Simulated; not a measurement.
# Collinear magnetic orders of CoCl2, part 2 of 2

Does CoCl2 prefer parallel or opposed moments?

Plane-wave spin-polarised DFT; first run at PBEsol with U = 3.5 eV on Co d; each input names its own settings.

So far. Step 2 (Start 1: ferro +): The run ends ferromagnetic, with moments up to 2.60 μB. Step 3 (Order 2, typed as antiferro q=(0,1/2,0) +−): The run ends antiferromagnetic, with moments up to 2.60 μB, 1.43 meV an atom above the first run in free energy.

## (4) Run 3 (antiferro q=(0,0,1/2) +−)

Level of this step: PBEsol with U = 3.5 eV on Co d; plane-wave spin-polarised DFT, collinear, PAW, self-consistent single point; PAW set soft_1.

The density is converged from the given moments; the state reached depends on that start.

The shells start from the occupation matrices of the lowest run so far, in the hope that the orders share one orbital state.

This order needs a doubled cell of 6 atoms.

This run holds the same structure in another cell (b 7.080 → 3.540 Å, c 5.973 → 11.945 Å).

Contents of input.yaml:

```yaml
crystal:
  lattice:
    - [3.5400119547, 0.0, 0.0]
    - [-1.7700059773, 3.0657402824, 0.0]
    - [0.0, 0.0, 11.94501254]
  atoms:
    - { symbol: Co, position: [0.0, 0.0, 0.0], spin: 3.0 }
    - { symbol: Co, position: [0.0, 0.0, 0.5], spin: -3.0 }
    - { symbol: Cl, position: [0.66666667, 0.33333333, 0.38912756] }
    - { symbol: Cl, position: [0.66666667, 0.33333333, 0.88912756] }
    - { symbol: Cl, position: [0.33333333, 0.66666667, 0.11087244] }
    - { symbol: Cl, position: [0.33333333, 0.66666667, 0.61087244] }
magnetization:
  spin_polarized: true
kpoints:
  mp_grid: { grid: [10, 10, 3] }
hamiltonian:
  xc: pbesol
  hubbard:
    occupation_matrices:
      a0_more:
        matrix:
          - [0.998, 0.0, 0.0, 0.0, 0.0]
          - [0.0, 0.9969, 0.0, 0.0, 0.0001]
          - [0.0, 0.0, 0.9969, 0.0001, 0.0]
          - [0.0, 0.0, 0.0001, 0.9968, 0.0]
          - [0.0, 0.0001, 0.0, 0.0, 0.9968]
      a0_less:
        matrix:
          - [0.0351, 0.0, 0.0, 0.0, 0.0]
          - [0.0, 0.6189, 0.0, 0.0, -0.4082]
          - [0.0, 0.0, 0.6189, -0.4082, 0.0]
          - [0.0, 0.0, -0.4082, 0.5423, 0.0]
          - [0.0, -0.4082, 0.0, 0.0, 0.5423]
    sites:
      - { site: 0, l: d, u_eff: 3.5, starting_ns: [{ spin: up, occupation_matrix: a0_more }, { spin: down, occupation_matrix: a0_less }] }
      - { site: 1, l: d, u_eff: 3.5, starting_ns: [{ spin: up, occupation_matrix: a0_less }, { spin: down, occupation_matrix: a0_more }] }
  pseudopotentials: { kind: paw, paw: { folder: soft_1 }, xc_functional: pbe }
scf:
  occupations: { method: fermi_dirac, width: 0.05 }
  lower_state_search: "off"
checkpoint:
  write: ground.run
  compress: false
  write_wavefunctions: false
  write_every: 100000
```

Run with:

```console
$ dft run input.yaml --threads 4 --pin off --max-ram 8192MiB --backend cpu --events-out ev --progress --plain --runs-dir out
```

Numbers of over 12 decimals in the logs are rounded to 6 here.

Log:

```text
[...]
Crystal: 6 atoms, lattice volume = 129.636 Å³
Basis set: ecut = 420 eV, 2517 PW (Γ)
Bands: 41, of which v1, the nominal top of the filled ones, is band 31 counted from 1 (30 counted from 0)
Symmetry: 12 space group operations
[...]
k-points: 36 of 300
[...]
Starting moments: Σ|m| = 6 μB on 2 of 6 sites
[...]
Free energy (F): -14430.753225 eV
[...]
Internal energy: -14430.753225 eV  (E = F + TS)
E sigma→0 (E₀):  -14430.753225 eV
Fermi energy:    5.212322 eV
[...]
--- Specified on-site occupations, and those of the state reported ---
  electrons in the specified blocks: 14.6858 specified, 14.6877 found
[...]
Occupation matrices written to <dir>
[key lines of the parts left out:]
SCF converged after 12 iterations
Magnetization: 0.0000 μB (31.0000 up, 31.0000 down)
```

It took 3.9 s on 4 threads of Arm Neoverse V1, shared host; peak memory 0.62 GiB.

Site moment by atom:

```
atom  site moment (μB)
 Co1              2.60
 Co2             -2.60
 Cl3             -0.13
 Cl4              0.13
 Cl5              0.13
 Cl6             -0.13
```

The run ends antiferromagnetic, with moments up to 2.60 μB, 0.359 meV an atom below the first run in free energy.

## (5) Start 4: antiferro q=(0,1/2,1/2) +−

The density is converged from the given moments; the state reached depends on that start.

The shells start from the occupation matrices of the lowest run so far, in the hope that the orders share one orbital state.

This order needs a doubled cell of 6 atoms.

This run holds the same structure in another cell (b 3.540 → 7.080 Å, c 11.945 → 6.943 Å, α 90.0 → 59.3°, β 90.0 → 104.8°).

Contents of input.yaml:

```yaml
crystal:
  lattice:
    - [3.5400119547, 0.0, 0.0]
    - [-3.5400119546, 6.1314805648, 0.0]
    - [-1.7700059773, 3.0657402824, 5.97250627]
  atoms:
    - { symbol: Co, position: [0.0, 0.0, 0.0], spin: 3.0 }
    - { symbol: Co, position: [0.0, 0.5, 0.0], spin: -3.0 }
    - { symbol: Cl, position: [0.66666667, 0.777539105, 0.77825512] }
    - { symbol: Cl, position: [0.66666667, 0.277539105, 0.77825512] }
    - { symbol: Cl, position: [0.33333333, 0.222460895, 0.22174488] }
    - { symbol: Cl, position: [0.33333333, 0.722460895, 0.22174488] }
magnetization:
  spin_polarized: true
kpoints:
  mp_grid: { grid: [10, 5, 10] }
hamiltonian:
  xc: pbesol
  hubbard:
    occupation_matrices:
      a0_more:
        matrix:
          - [0.998, 0.0, 0.0, 0.0, 0.0]
          - [0.0, 0.9969, 0.0, 0.0, 0.0]
          - [0.0, 0.0, 0.9969, 0.0, 0.0]
          - [0.0, 0.0, 0.0, 0.9968, 0.0]
          - [0.0, 0.0, 0.0, 0.0, 0.9968]
      a0_less:
        matrix:
          - [0.0352, 0.0, 0.0, 0.0, 0.0]
          - [0.0, 0.619, 0.0, 0.0, -0.4081]
          - [0.0, 0.0, 0.619, -0.4081, 0.0]
          - [0.0, 0.0, -0.4081, 0.5424, 0.0]
          - [0.0, -0.4081, 0.0, 0.0, 0.5424]
    sites:
      - { site: 0, l: d, u_eff: 3.5, starting_ns: [{ spin: up, occupation_matrix: a0_more }, { spin: down, occupation_matrix: a0_less }] }
      - { site: 1, l: d, u_eff: 3.5, starting_ns: [{ spin: up, occupation_matrix: a0_less }, { spin: down, occupation_matrix: a0_more }] }
  pseudopotentials: { kind: paw, paw: { folder: soft_1 }, xc_functional: pbe }
scf:
  occupations: { method: fermi_dirac, width: 0.05 }
  lower_state_search: "off"
checkpoint:
  write: ground.run
  compress: false
  write_wavefunctions: false
  write_every: 100000
```

Log:

```text
[...]
Crystal: 6 atoms, lattice volume = 129.636 Å³
Basis set: ecut = 420 eV, 2561 PW (Γ)
Bands: 41, of which v1, the nominal top of the filled ones, is band 31 counted from 1 (30 counted from 0)
Symmetry: 4 space group operations
[...]
k-points: 141 of 500
[...]
Starting moments: Σ|m| = 6 μB on 2 of 6 sites
[...]
Free energy (F): -14430.741797 eV
[...]
Internal energy: -14430.741797 eV  (E = F + TS)
E sigma→0 (E₀):  -14430.741797 eV
Fermi energy:    5.252655 eV
[...]
--- Specified on-site occupations, and those of the state reported ---
  electrons in the specified blocks: 14.6868 specified, 14.6840 found
[...]
Occupation matrices written to <dir>
[key lines of the parts left out:]
SCF converged after 14 iterations
Magnetization: 0.0000 μB (31.0000 up, 31.0000 down)
```

Elapsed: 15 s, on 4 threads; peak memory 1.2 GiB.

The run ends antiferromagnetic, with moments up to 2.60 μB, 1.55 meV an atom above the first run in free energy.

## (6) Run 5 (ferro +)

The same order again, its shells started from the orbital state of the lowest run.

Contents of input.yaml:

```yaml
crystal:
  lattice:
    - [3.5400119547, 0.0, 0.0]
    - [-1.7700059773, 3.0657402824, 0.0]
    - [0.0, 0.0, 5.97250627]
  atoms:
    - { symbol: Co, position: [0.0, 0.0, 0.0], spin: 3.0 }
    - { symbol: Cl, position: [0.66666667, 0.33333333, 0.77825512] }
    - { symbol: Cl, position: [0.33333333, 0.66666667, 0.22174488] }
magnetization:
  spin_polarized: true
kpoints:
  mp_grid: { grid: [10, 10, 6] }
hamiltonian:
  xc: pbesol
  hubbard:
    occupation_matrices:
      a0_more:
        matrix:
          - [0.998, 0.0, 0.0, 0.0, 0.0]
          - [0.0, 0.9969, 0.0, 0.0, 0.0]
          - [0.0, 0.0, 0.9969, 0.0, 0.0]
          - [0.0, 0.0, 0.0, 0.9968, 0.0]
          - [0.0, 0.0, 0.0, 0.0, 0.9968]
      a0_less:
        matrix:
          - [0.0352, 0.0, 0.0, 0.0, 0.0]
          - [0.0, 0.619, 0.0, 0.0, -0.4081]
          - [0.0, 0.0, 0.619, -0.4081, 0.0]
          - [0.0, 0.0, -0.4081, 0.5424, 0.0]
          - [0.0, -0.4081, 0.0, 0.0, 0.5424]
    sites:
      - { site: 0, l: d, u_eff: 3.5, starting_ns: [{ spin: up, occupation_matrix: a0_more }, { spin: down, occupation_matrix: a0_less }] }
  pseudopotentials: { kind: paw, paw: { folder: soft_1 }, xc_functional: pbe }
scf:
  occupations: { method: fermi_dirac, width: 0.05 }
  lower_state_search: "off"
checkpoint:
  write: ground.run
  compress: false
  write_wavefunctions: false
  write_every: 100000
```

Log:

```text
[...]
Crystal: 3 atoms, lattice volume = 64.818 Å³
Basis set: ecut = 420 eV, 1285 PW (Γ)
Bands: 21, of which v1, the nominal top of the filled ones, is band 16 counted from 1 (15 counted from 0)
Symmetry: 12 space group operations
[...]
k-points: 72 of 600
[...]
Starting moments: Σ|m| = 3 μB on 1 of 3 sites
[...]
Per-site moments (μB) at R_I (Å): [(2.599737, 1.004604), (0.127799, 1.004604), (0.127799, 1.004604)]
Free energy (F): -7215.375535 eV
[...]
Internal energy: -7215.375535 eV  (E = F + TS)
E sigma→0 (E₀):  -7215.375535 eV
Fermi energy:    5.214646 eV
[...]
--- Specified on-site occupations, and those of the state reported ---
  electrons in the specified blocks: 7.3434 specified, 7.3434 found
[...]
Occupation matrices written to <dir>
[key lines of the parts left out:]
SCF converged after 14 iterations
Magnetization: 3.0000 μB (17.0000 up, 14.0000 down)
```

It took 4.8 s on 4 threads; peak memory 0.45 GiB; 18 s of CPU time.

The run ends ferromagnetic, with moments up to 2.60 μB.

It ends on the same state as the earlier run of this order.

## (7) Run 6 (antiferro q=(0,1/2,0) +−)

The same order again, its shells started from the orbital state of the lowest run.

Edit input.yaml of step 6 so:

```diff
@@ -3,3 +3,3 @@
     - [3.5400119547, 0.0, 0.0]
-    - [-1.7700059773, 3.0657402824, 0.0]
+    - [-3.5400119546, 6.1314805648, 0.0]
     - [0.0, 0.0, 5.97250627]
@@ -7,4 +7,7 @@
     - { symbol: Co, position: [0.0, 0.0, 0.0], spin: 3.0 }
-    - { symbol: Cl, position: [0.66666667, 0.33333333, 0.77825512] }
-    - { symbol: Cl, position: [0.33333333, 0.66666667, 0.22174488] }
+    - { symbol: Co, position: [0.0, 0.5, 0.0], spin: -3.0 }
+    - { symbol: Cl, position: [0.66666667, 0.166666665, 0.77825512] }
+    - { symbol: Cl, position: [0.66666667, 0.666666665, 0.77825512] }
+    - { symbol: Cl, position: [0.33333333, 0.333333335, 0.22174488] }
+    - { symbol: Cl, position: [0.33333333, 0.833333335, 0.22174488] }
 magnetization:
@@ -12,3 +15,3 @@
 kpoints:
-  mp_grid: { grid: [10, 10, 6] }
+  mp_grid: { grid: [10, 5, 6] }
 hamiltonian:
@@ -33,2 +36,3 @@
       - { site: 0, l: d, u_eff: 3.5, starting_ns: [{ spin: up, occupation_matrix: a0_more }, { spin: down, occupation_matrix: a0_less }] }
+      - { site: 1, l: d, u_eff: 3.5, starting_ns: [{ spin: up, occupation_matrix: a0_less }, { spin: down, occupation_matrix: a0_more }] }
   pseudopotentials: { kind: paw, paw: { folder: soft_1 }, xc_functional: pbe }
```

Log:

```text
[...]
Crystal: 6 atoms, lattice volume = 129.636 Å³
Basis set: ecut = 420 eV, 2553 PW (Γ)
Bands: 41, of which v1, the nominal top of the filled ones, is band 31 counted from 1 (30 counted from 0)
Symmetry: 4 space group operations
[...]
k-points: 96 of 300
[...]
Starting moments: Σ|m| = 6 μB on 2 of 6 sites
[...]
Free energy (F): -14430.742461 eV
[...]
Internal energy: -14430.742461 eV  (E = F + TS)
E sigma→0 (E₀):  -14430.742461 eV
Fermi energy:    5.250696 eV
[...]
--- Specified on-site occupations, and those of the state reported ---
  electrons in the specified blocks: 14.6868 specified, 14.6844 found
[...]
Occupation matrices written to <dir>
[key lines of the parts left out:]
SCF converged after 14 iterations
Magnetization: 0.0000 μB (31.0000 up, 31.0000 down)
```

Run time: 14 s. Hardware: 4 threads; peak memory 0.98 GiB; 54 s of CPU time.

The run ends antiferromagnetic, with moments up to 2.60 μB, 1.43 meV an atom above the first run in free energy.

It ends on the same state as the earlier run of this order.

## (8) Energies of the orders

Lowest of the starts tried; no proof of the ground state. Ranking, by row:

```
               typed order        final state  order kept  energy over the lowest (meV an atom)  energy (meV a magnetic atom)  largest moment (μB)  net moment (μB a cell)  atoms
  antiferro q=(0,0,1/2) +-  antiferromagnetic         yes                                     0                             0                2.599                       0      6
                   ferro +      ferromagnetic         yes                                 0.359                         1.077                  2.6                       3      3
  antiferro q=(0,1/2,0) +-  antiferromagnetic         yes                                 1.794                         5.382                2.598                       0      6
antiferro q=(0,1/2,1/2) +-  antiferromagnetic         yes                                 1.905                         5.714                2.598                       0      6
```

## (9) Check by the couplings

Couplings from a run on the lowest state (constrained moments), the nearest shells, then any above a tenth of the largest J:

```
 pair  distance (Å)  mean J (meV)  range within the shell (meV)
Co–Co          3.54         0.657                             0
Co–Co          5.97       -0.0014                             0
Co–Co          6.13      -0.00600                             0
Co–Co          6.94       -0.0172                             0
Co–Co          7.08        -0.279                             0
Co–Co          8.56       -0.0275                         0.054
Co–Co          9.26       -3.6e-4                             0
Co–Co          9.37       -7.6e-4                             0
```

With E = −Σ J e·e over ordered pairs, summed pair by pair out to 11.11 Å, the orders cost (meV a magnetic atom):

```
               typed order  self-consistent  from the couplings
  antiferro q=(0,0,1/2) +-              0.0                 0.0
                   ferro +              1.1                 1.1
  antiferro q=(0,1/2,0) +-              5.4                 5.5
antiferro q=(0,1/2,1/2) +-              5.7                 5.9
```

## (10) Summary of results

```json
{
 "lowest state found": "antiferromagnetic (typed antiferro q=(0,0,1/2) +−)",
 "largest site moment in that state": "2.60 μB",
 "net moment a cell in that state": "0 μB",
 "next state": "ferromagnetic, 1.08 meV a magnetic atom higher"
}
```

**Reading.** Of the runs that finished, the antiferromagnetic state from the start «antiferro q=(0,0,1/2) +−» lies lowest, with moments up to 2.60 μB, 1.1 meV a magnetic atom below the next, a ferromagnetic state. The two lowest states lie so close that the mesh, the functional or spin–orbit coupling could swap them. The moments on Co change by no more than 1 % between the orders, so they keep their size. A coupling run on the lowest state with moments reads a negative rotation (-0.36 meV a cell at q = (0.00, 0.10, 0.00) of its cell, a point of a coarse mesh), so another order, collinear or not, may lie lower; for orders in the ranking the self-consistent energies outweigh this reading. The couplings rank the orders as the self-consistent runs do; the largest miss is 0.138 meV, on an order at 5.71 meV.

What this leaves open: The k meshes of the cells are not all equivalent, which blurs small differences. Only 4 distinct collinear end states were compared; further patterns, canted and longer-period orders are not in the ranking. The cell is a computed entry of a database, at its computed volume; whether it is the phase that this substance takes at low temperature was not checked, so the results belong to this structure alone. The program's own search for lower states was off in the run that this rests on.

[Logs and program files are shortened in this print: banners, set-up blocks, solver, clock and traceback lines can be left out without a mark of their own.]

[Logs are printed without paths, hosts, clocks, repeated set-up lines and the standing remarks that a program may print on its own settings, such as how far it seeks lower states.]

[Hosts, paths, dates, database ids (printed as entryN), source tags and the programs' standing remarks are cut or masked in the printed files.]

[Where a cell is said to come from a database of computed structures, the database is the Materials Project.]
